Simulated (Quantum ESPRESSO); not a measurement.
# YS (Fm-3m): functionals and potentials for phonons, part 2 of 3

Wanted: the same phonon run on YS (Fm-3m) at several levels.

Quantum ESPRESSO 7.5; DFT LDA, scalar-relativistic, plane waves, PseudoDojo norm-conserving pseudopotentials.

So far. Step 5 (Zone-centre response): The acoustic modes at Γ come out as far as 1.3 cm⁻¹ from zero, where they should vanish, a small numerical error.

### Step 6. Modes with the sum rule

A rigid shift of the crystal must cost nothing, but grids and finite bases break this; the acoustic sum rule is imposed before the matrix is diagonalised again.

Input file dynmat.in:

```
&INPUT
  fildyn = 'g.dyn'
  asr    = 'simple'
  fileig = 'dynmat.eig'
/
```

Started as:

```bash
$ dynmat.x -in dynmat.in > dynmat.out
```

The log of the run:

```text
[banner, memory and clock lines left out]
Program DYNMAT v.7.5

     Reading Dynamical Matrix from file g.dyn
     ...Force constants read
     ...epsilon and Z* not read (not found on file)
     A direction for q was not specified:TO-LO splitting will be absent

     Polarizability (A^3 units)
     multiply by 1.000000 for Clausius-Mossotti correction
         0.000000    0.000000    0.000000
         0.000000    0.000000    0.000000
         0.000000    0.000000    0.000000

     IR activities are in (D/A)^2/amu units

# mode   [cm-1]    [THz]      IR
    1     -0.00   -0.0000    0.0000
    2      0.00    0.0000    0.0000
    3      0.00    0.0000    0.0000
    4    308.97    9.2628    0.0000
    5    308.97    9.2628    0.0000
    6    308.97    9.2628    0.0000
```

The job ended after 0.78 s (1 thread of Intel Xeon at 2.70GHz, shared host).

Unit eigenvectors of the mass-weighted matrix after the sum rule; no LO-TO term. The modes at Γ (shares of kinetic energy by element, %):

| mode | frequency (cm⁻¹) | symmetry | Y % | S % |
| --- | --- | --- | --- | --- |
| 1 | 0.0 | acoustic | 73 | 27 |
| 2 | 0.0 | acoustic | 73 | 27 |
| 3 | 0.0 | acoustic | 73 | 27 |
| 4 | 309.0 | T1u | 27 | 73 |
| 5 | 309.0 | T1u | 27 | 73 |
| 6 | 309.0 | T1u | 27 | 73 |

Displacements in mode 6 (309.0 cm⁻¹), the largest set to 1:
```
Y1   0.00  0.00 -0.36
S2   0.00  0.00  1.00
```

The rule moves no optical mode by more than 0.1 cm⁻¹.

### Step 7. Relaxing the cell and atoms, PBE, PseudoDojo NC

Each level has its own equilibrium cell, and frequencies belong to that cell.

The potential files change with the level, under the same file names as before.

This step: DFT PBE, scalar-relativistic, plane waves, PseudoDojo norm-conserving pseudopotentials (Quantum ESPRESSO 7.5).

Input file relax.in:

```
&CONTROL
  calculation   = 'vc-relax'
  prefix        = 'x'
  outdir        = './tmp'
  pseudo_dir    = './pseudo'
  tprnfor       = .true.
  tstress       = .true.
  forc_conv_thr = 2.0d-05
  etot_conv_thr = 1.0d-07
  nstep         = 40
/
&SYSTEM
  ibrav       = 0
  nat         = 2
  ntyp        = 2
  ecutwfc     = 86
  occupations = 'smearing'
  smearing    = 'mv'
  degauss     = 0.02
/
&ELECTRONS
  conv_thr         = 1.0d-11
  mixing_beta      = 0.7
  electron_maxstep = 100
/
&IONS
/
&CELL
  press_conv_thr = 0.2
/
ATOMIC_SPECIES
 Y      88.9058  Y.upf
 S      32.0600  S.upf
CELL_PARAMETERS angstrom
     0.000000000    2.708549389    2.708549389
     2.708549389    0.000000000    2.708549389
     2.708549389    2.708549389    0.000000000
ATOMIC_POSITIONS crystal
 Y      0.500000000   0.500000000   0.500000000
 S      0.000000000   0.000000000   0.000000000
K_POINTS automatic
 12 12 12 0 0 0
```

Started as:

```bash
$ OMP_NUM_THREADS=1 mpirun -n 4 pw.x -nk 4 -in relax.in > relax.out
```

The log of the run:

```text
[banners, grids, parts of the stress and lines that vanish by symmetry left out]
[banner, memory and clock lines left out]
Program PWSCF v.7.5

[...]
kinetic-energy cutoff     =      86.0000  Ry
     charge density cutoff     =     344.0000  Ry
     scf convergence threshold =      1.0E-11
[...]
energy convergence thresh.=      1.0E-07
     force convergence thresh. =      2.0E-05
     press convergence thresh. =      2.0E-01
     Exchange-correlation= PBE
                           (   1   4   3   4   0   0   0)
[...]
48 Sym. Ops., with inversion, found
[...]
number of k points=    72  Marzari-Vanderbilt smearing, width (Ry)=  0.0200
[...]
End of self-consistent calculation
[...]
the Fermi energy is    13.1584 ev
!    total energy              =    -103.89812852 Ry
[...]
48 Sym. Ops., with inversion, found
[...]
number of k points=    72  Marzari-Vanderbilt smearing, width (Ry)=  0.0200
[...]
c_bands:  1 eigenvalues not converged
     c_bands:  1 eigenvalues not converged
     c_bands:  1 eigenvalues not converged
     c_bands:  1 eigenvalues not converged
[...]
c_bands:  1 eigenvalues not converged
     c_bands:  1 eigenvalues not converged
[...]
End of self-consistent calculation
[...]
the Fermi energy is    12.3481 ev
!    total energy              =    -103.90173852 Ry
[...]
convergence has been achieved in  14 iterations
[...]
atom    1 type  1   force =    -0.00000000   -0.00000000    0.00000000
     atom    2 type  2   force =     0.00000000    0.00000000   -0.00000000
     Total force =     0.000000     Total SCF correction =     0.000000
[...]
total   stress  (Ry/bohr**3)                   (kbar)     P=       -0.01
[...]
XML data file, charge density, pseudopotentials, collected wavefunctions
```

Elapsed: 1.7 min, on 4 MPI ranks; 6.9 min of CPU time.

The steps of the relaxation:

| step | energy less that of the first step (eV) | largest force (eV/Å) | pressure (GPa) | volume (Å³) |
| --- | --- | --- | --- | --- |
| 1 | 0.0000 | 0.0000 | 6.59 | 39.74 |
| 2 | -0.0391 | 0.0000 | 2.80 | 41.09 |
| 3 | -0.0490 | 0.0000 | 0.25 | 42.15 |
| 4 | -0.0490 | 0.0000 | 0.01 | 42.25 |
| 5 | -0.0490 | 0.0000 | 0.00 | 42.26 |
| 6 | -0.0491 | 0.0000 | 0.00 | 42.26 |

| conventional cell, symmetrised | before | after | change |
| --- | --- | --- | --- |
| a (Å) | 5.417 | 5.529 | +2.1 % |
| b (Å) | 5.417 | 5.529 | +2.1 % |
| c (Å) | 5.417 | 5.529 | +2.1 % |
| volume (Å³/atom) | 19.87 | 21.13 | +6.3 % |

The relaxed structure:

```cif
data_structure
_symmetry_space_group_name_H-M 'P 1'
_symmetry_Int_Tables_number 1
_cell_length_a 3.9097
_cell_length_b 3.9097
_cell_length_c 3.9097
_cell_angle_alpha 60.000
_cell_angle_beta 60.000
_cell_angle_gamma 60.000
_cell_volume 42.26
loop_
_atom_site_label
_atom_site_type_symbol
_atom_site_fract_x
_atom_site_fract_y
_atom_site_fract_z
_atom_site_occupancy
Y1 Y 0.50000 0.50000 0.50000 1
S2 S 0.00000 0.00000 0.00000 1
```

This step gave:

```yaml
volume_per_atom: 21.13 Å³
pressure: -0.001 GPa
```

The volume changes by +6.3 % from the cell with which this run began.

### Step 8. Ground state, PBE, PseudoDojo NC

Input file scf.in:

```
&CONTROL
  calculation = 'scf'
  prefix      = 'x'
  outdir      = './tmp'
  pseudo_dir  = './pseudo'
  tprnfor     = .true.
  tstress     = .true.
/
&SYSTEM
  ibrav       = 0
  nat         = 2
  ntyp        = 2
  ecutwfc     = 72.0
  occupations = 'smearing'
  smearing    = 'mv'
  degauss     = 0.02
/
&ELECTRONS
  conv_thr         = 1.0d-12
  mixing_beta      = 0.7
  electron_maxstep = 100
/
ATOMIC_SPECIES
 Y      88.9058  Y.upf
 S      32.0600  S.upf
CELL_PARAMETERS angstrom
     0.000000000    2.764604026    2.764604026
     2.764604026    0.000000000    2.764604026
     2.764604026    2.764604026    0.000000000
ATOMIC_POSITIONS crystal
 Y      0.500000000   0.500000000   0.500000000
 S      0.000000000   0.000000000   0.000000000
K_POINTS automatic
 12 12 12 0 0 0
```

Started as:

```bash
$ OMP_NUM_THREADS=1 mpirun -n 4 pw.x -nk 4 -in scf.in > scf.out
```

The log of the run:

```text
[banners, grids, parts of the stress and lines that vanish by symmetry left out]
[banner, memory and clock lines left out]
Program PWSCF v.7.5

[...]
kinetic-energy cutoff     =      72.0000  Ry
     charge density cutoff     =     288.0000  Ry
     scf convergence threshold =      1.0E-12
[...]
Exchange-correlation= PBE
                           (   1   4   3   4   0   0   0)
[...]
48 Sym. Ops., with inversion, found
[...]
number of k points=    72  Marzari-Vanderbilt smearing, width (Ry)=  0.0200
[...]
End of self-consistent calculation
[...]
the Fermi energy is    12.3481 ev
!    total energy              =    -103.90171032 Ry
[...]
convergence has been achieved in  13 iterations
[...]
atom    1 type  1   force =    -0.00000000   -0.00000000   -0.00000000
     atom    2 type  2   force =     0.00000000   -0.00000000   -0.00000000
     Total force =     0.000000     Total SCF correction =     0.000000
[...]
total   stress  (Ry/bohr**3)                   (kbar)     P=       -0.13
[...]
XML data file, charge density, pseudopotentials, collected wavefunctions
```

The job ended after 23 s (4 MPI ranks).

Read from the output:

```
pressure : -0.01300 GPa
```

### Step 9. Zone-centre response, PBE, PseudoDojo NC

It starts from a fresh copy of the ground state of step 8.

Input file ph.in:

```
phonons
&INPUTPH
  prefix       = 'x'
  outdir       = './tmp'
  fildyn       = 'g.dyn'
  tr2_ph       = 1.0d-18
  alpha_mix(1) = 0.4
  nmix_ph      = 8
/
0.000000000000 0.000000000000 0.000000000000
```

Started as:

```bash
$ OMP_NUM_THREADS=1 mpirun -n 4 ph.x -nk 4 -in ph.in > ph.out
```

The log of the run:

```text
[banners, grids, parts of the stress and lines that vanish by symmetry left out]
[banner, memory and clock lines left out]
Program PHONON v.7.5

[...]
Exchange-correlation= PBE
                           (   1   4   3   4   0   0   0)
[...]
kinetic-energy cut-off    =      72.0000  Ry
     charge density cut-off    =     288.0000  Ry
     convergence threshold     =      1.0E-18
[...]
Exchange-correlation= PBE
                           (   1   4   3   4   0   0   0)
[...]
q = (   0.0000000   0.0000000   0.0000000 )
     49 Sym.Ops. (with q -> -q+G )
     G cutoff =  398.2230  (  23505 G-vectors)     FFT grid: ( 40, 40, 40)
     number of k points=    72  Marzari-Vanderbilt smearing, width (Ry)=  0.0200
[...]
Mode symmetry, O_h (m-3m)  point group:
[...]
Representation #   1 modes #   1   2   3
[...]
End of self-consistent calculation
     Convergence has been achieved
     Representation #   2 modes #   4   5   6
[...]
End of self-consistent calculation
     Convergence has been achieved
[...]
q = (    0.000000000   0.000000000   0.000000000 )
[...]
freq (    1) =       0.029142 [THz] =       0.972074 [cm-1]
     freq (    2) =       0.029142 [THz] =       0.972074 [cm-1]
     freq (    3) =       0.029142 [THz] =       0.972074 [cm-1]
     freq (    4) =       8.438294 [THz] =     281.471189 [cm-1]
     freq (    5) =       8.438294 [THz] =     281.471189 [cm-1]
     freq (    6) =       8.438294 [THz] =     281.471189 [cm-1]
[...]
Mode symmetry, O_h (m-3m)  point group:
     freq (   1-   3) =          1.0  [cm-1]   --> T_1u G_15  G_4- I
     freq (   4-   6) =        281.5  [cm-1]   --> T_1u G_15  G_4- I
```

Wall time 2.6 min (4 MPI ranks); 10 min of CPU time.

Read from the output:

```yaml
largest_acoustic_frequency_at_the_zone_centre_before_the_sum_rule: 0.97 cm⁻¹
highest_optical_zone_centre_mode_no_lo_to_term: 281.5 cm⁻¹
lowest_optical_zone_centre_mode: 281.5 cm⁻¹
```

The acoustic modes at Γ come out as far as 1.0 cm⁻¹ from zero, where they should vanish, a small numerical error.

### Step 10. Zone-centre analysis, PBE, PseudoDojo NC

dynmat.in is that of step 6.

Started as:

```bash
$ dynmat.x -in dynmat.in > dynmat.out
```

The log of the run:

```text
[banner, memory and clock lines left out]
Program DYNMAT v.7.5

     Reading Dynamical Matrix from file g.dyn
     ...Force constants read
     ...epsilon and Z* not read (not found on file)
     A direction for q was not specified:TO-LO splitting will be absent

     Polarizability (A^3 units)
     multiply by 1.000000 for Clausius-Mossotti correction
         0.000000    0.000000    0.000000
         0.000000    0.000000    0.000000
         0.000000    0.000000    0.000000

     IR activities are in (D/A)^2/amu units

# mode   [cm-1]    [THz]      IR
    1     -0.00   -0.0000    0.0000
    2      0.00    0.0000    0.0000
    3      0.00    0.0000    0.0000
    4    281.47    8.4383    0.0000
    5    281.47    8.4383    0.0000
    6    281.47    8.4383    0.0000
```

The job ended after 0.67 s (1 thread).

Unit eigenvectors of the mass-weighted matrix after the sum rule; no LO-TO term. Modes at Γ, with each element's share of the kinetic energy:

| mode | frequency (cm⁻¹) | symmetry | Y % | S % |
| --- | --- | --- | --- | --- |
| 1 | 0.0 | acoustic | 73 | 27 |
| 2 | 0.0 | acoustic | 73 | 27 |
| 3 | 0.0 | acoustic | 73 | 27 |
| 4 | 281.5 | T1u | 27 | 73 |
| 5 | 281.5 | T1u | 27 | 73 |
| 6 | 281.5 | T1u | 27 | 73 |

With PBE and PseudoDojo NC the highest optical mode lies at 281 cm⁻¹, -8.9 % from the first level, in a cell 6.3 % larger.

### Step 11. A frozen mode, PBE, PseudoDojo NC

The atoms are moved along one mode, by 0.015 Å at most in any Cartesian component, and the restoring forces give its frequency without the response code: a check of the response kernel of this functional.

frozen.in, as its differences from scf.in of step 8:

```diff
@@ -6,3 +6,2 @@
   tprnfor     = .true.
-  tstress     = .true.
 /
@@ -18,3 +17,3 @@
 &ELECTRONS
-  conv_thr         = 1.0d-12
+  conv_thr         = 1.0d-11
   mixing_beta      = 0.7
@@ -30,4 +29,4 @@
 ATOMIC_POSITIONS crystal
- Y      0.500000000   0.500000000   0.500000000
- S      0.000000000   0.000000000   0.000000000
+ Y      0.500700777   0.499299223   0.498744210
+ S     -0.001943541   0.001943541   0.003482191
 K_POINTS automatic
```

Started as:

```bash
$ OMP_NUM_THREADS=1 mpirun -n 4 pw.x -nk 4 -in frozen.in > frozen.out
```

The log of the run:

```text
[banner, memory and clock lines left out]
Program PWSCF v.7.5

     Message from routine setup:
     using ibrav=0 with symmetry is DISCOURAGED, use correct ibrav instead

     G-vector sticks info

     bravais-lattice index     =            0
     lattice parameter (alat)  =       7.3883  a.u.
     unit-cell volume          =     285.1842 (a.u.)^3
     number of atoms/cell      =            2
     number of atomic types    =            2
     number of electrons       =        17.00
     number of Kohn-Sham states=           13
     kinetic-energy cutoff     =      72.0000  Ry
     charge density cutoff     =     288.0000  Ry
     scf convergence threshold =      1.0E-11
     mixing beta               =       0.7000
     number of iterations used =            8  plain     mixing
     Exchange-correlation= PBE
                           (   1   4   3   4   0   0   0)

     celldm(1)=   7.388339  celldm(2)=   0.000000  celldm(3)=   0.000000
     celldm(4)=   0.000000  celldm(5)=   0.000000  celldm(6)=   0.000000

     crystal axes: (cart. coord. in units of alat)
               a(1) = (   0.000000   0.707107   0.707107 )
               a(2) = (   0.707107   0.000000   0.707107 )
               a(3) = (   0.707107   0.707107   0.000000 )

     reciprocal axes: (cart. coord. in units 2 pi/alat)
               b(1) = ( -0.707107  0.707107  0.707107 )
               b(2) = (  0.707107 -0.707107  0.707107 )
               b(3) = (  0.707107  0.707107 -0.707107 )

     PseudoPot. # 1 for Y  read from file:
     ./pseudo/Y.upf
     Pseudo is Norm-conserving + core correction, Zval = 11.0
     Using radial grid of 1766 points,  6 beta functions with:
                l(1) =   0
                l(2) =   0
                l(3) =   1
                l(4) =   1
                l(5) =   2
                l(6) =   2

     PseudoPot. # 2 for S  read from file:
     ./pseudo/S.upf
     Pseudo is Norm-conserving + core correction, Zval =  6.0
     Using radial grid of 1148 points,  6 beta functions with:
                l(1) =   0
                l(2) =   0
                l(3) =   1
                l(4) =   1
                l(5) =   2
                l(6) =   2

     atomic species   valence    mass     pseudopotential
     Y                11.00    88.90580     Y ( 1.00)
     S                 6.00    32.06000     S ( 1.00)

      2 Sym. Ops. (no inversion) found

   Cartesian axes

     site n.     atom                  positions (alat units)
         1        Y      tau(   1) = (   0.7057233   0.7067143   0.7071068  )
         2        S      tau(   2) = (   0.0038366   0.0010880   0.0000000  )

     number of k points=   476  Marzari-Vanderbilt smearing, width (Ry)=  0.0200

     Number of k-points >= 100: set verbosity='high' to print them.

     Dense  grid:    23505 G-vectors     FFT dimensions: (  40,  40,  40)

     Initial potential from superposition of free atoms

     starting charge      16.9955, renormalised to      17.0000
     Starting wfcs are   14 randomized atomic wfcs

     per-process dynamical memory:    92.4 Mb

     Self-consistent Calculation

     iteration #  1     ecut=    72.00 Ry     beta= 0.70
     Davidson diagonalization with overlap
     ethr =  1.00E-02,  avg # of iterations =  3.9

     Threshold (ethr) on eigenvalues was too large:
     Diagonalizing with lowered threshold

     Davidson diagonalization with overlap
     ethr =  2.92E-04,  avg # of iterations =  3.8

     total energy              =    -103.88142243 Ry
     estimated scf accuracy    <       0.05358599 Ry

     iteration #  2     ecut=    72.00 Ry     beta= 0.70
     Davidson diagonalization with overlap
     ethr =  3.15E-04,  avg # of iterations =  2.9

     total energy              =    -103.89632809 Ry
     estimated scf accuracy    <       0.02547694 Ry

     iteration #  3     ecut=    72.00 Ry     beta= 0.70
     Davidson diagonalization with overlap
     ethr =  1.50E-04,  avg # of iterations =  2.1

     total energy              =    -103.90149205 Ry
     estimated scf accuracy    <       0.00022663 Ry

     iteration #  4     ecut=    72.00 Ry     beta= 0.70
     Davidson diagonalization with overlap
     ethr =  1.33E-06,  avg # of iterations =  6.1

     total energy              =    -103.90159625 Ry
     estimated scf accuracy    <       0.00009563 Ry

     iteration #  5     ecut=    72.00 Ry     beta= 0.70
     Davidson diagonalization with overlap
     ethr =  5.63E-07,  avg # of iterations =  1.7

     total energy              =    -103.90158827 Ry
     estimated scf accuracy    <       0.00002084 Ry

     iteration #  6     ecut=    72.00 Ry     beta= 0.70
     Davidson diagonalization with overlap
     ethr =  1.23E-07,  avg # of iterations =  2.8

     total energy              =    -103.90159629 Ry
     estimated scf accuracy    <       0.00000351 Ry

     iteration #  7     ecut=    72.00 Ry     beta= 0.70
     Davidson diagonalization with overlap
     ethr =  2.06E-08,  avg # of iterations =  2.0

     total energy              =    -103.90159669 Ry
     estimated scf accuracy    <       0.00000018 Ry

     iteration #  8     ecut=    72.00 Ry     beta= 0.70
     Davidson diagonalization with overlap
     ethr =  1.06E-09,  avg # of iterations =  3.5

     total energy              =    -103.90159674 Ry
     estimated scf accuracy    <          3.0E-09 Ry

     iteration #  9     ecut=    72.00 Ry     beta= 0.70
     Davidson diagonalization with overlap
     ethr =  1.75E-11,  avg # of iterations =  3.8

     total energy              =    -103.90159674 Ry
     estimated scf accuracy    <          6.1E-11 Ry

     iteration # 10     ecut=    72.00 Ry     beta= 0.70
     Davidson diagonalization with overlap
     ethr =  3.59E-13,  avg # of iterations =  3.6

     total energy              =    -103.90159674 Ry
     estimated scf accuracy    <          1.2E-11 Ry

     iteration # 11     ecut=    72.00 Ry     beta= 0.70
     Davidson diagonalization with overlap
     ethr =  1.00E-13,  avg # of iterations =  1.3

     End of self-consistent calculation

     Number of k-points >= 100: set verbosity='high' to print the bands.

     the Fermi energy is    12.3477 ev

!    total energy              =    -103.90159674 Ry
     estimated scf accuracy    <          1.9E-12 Ry
     smearing contrib. (-TS)   =       0.00004139 Ry
     internal energy E=F+TS    =    -103.90163813 Ry

     The total energy is F=E-TS. E is the sum of the following terms:
     one-electron contribution =     -12.27596952 Ry
     hartree contribution      =      13.43942644 Ry
     xc contribution           =     -22.40861883 Ry
     ewald contribution        =     -82.65647622 Ry

     convergence has been achieved in  11 iterations

     Forces acting on atoms (cartesian axes, Ry/au):

     atom    1 type  1   force =     0.00545393    0.00154471    0.00000000
     atom    2 type  2   force =    -0.00545393   -0.00154471   -0.00000000

     Total force =     0.008016     Total SCF correction =     0.000000

     XML data file, charge density, pseudopotentials, collected wavefunctions
```

Run time: 82 s. Hardware: 4 MPI ranks; 5.4 min of CPU time.

Numbers from this step:

```
frequency from the forces      : 281.6 cm⁻¹
frequency from linear response : 281.5 cm⁻¹
```

The forces give 281.6 cm⁻¹ against 281.5 cm⁻¹ from linear response after the sum rule.

(Continued in part 3 of 3.)

[Host names and launcher messages were left out of these logs when they were recorded.]

[Logs are printed without paths, hosts, clocks, repeated set-up lines and the standing remarks that a program may print on its own settings, such as how far it seeks lower states.]

[Hosts, paths, dates, database ids (printed as entryN), source tags and the programs' standing remarks are cut or masked in the printed files.]
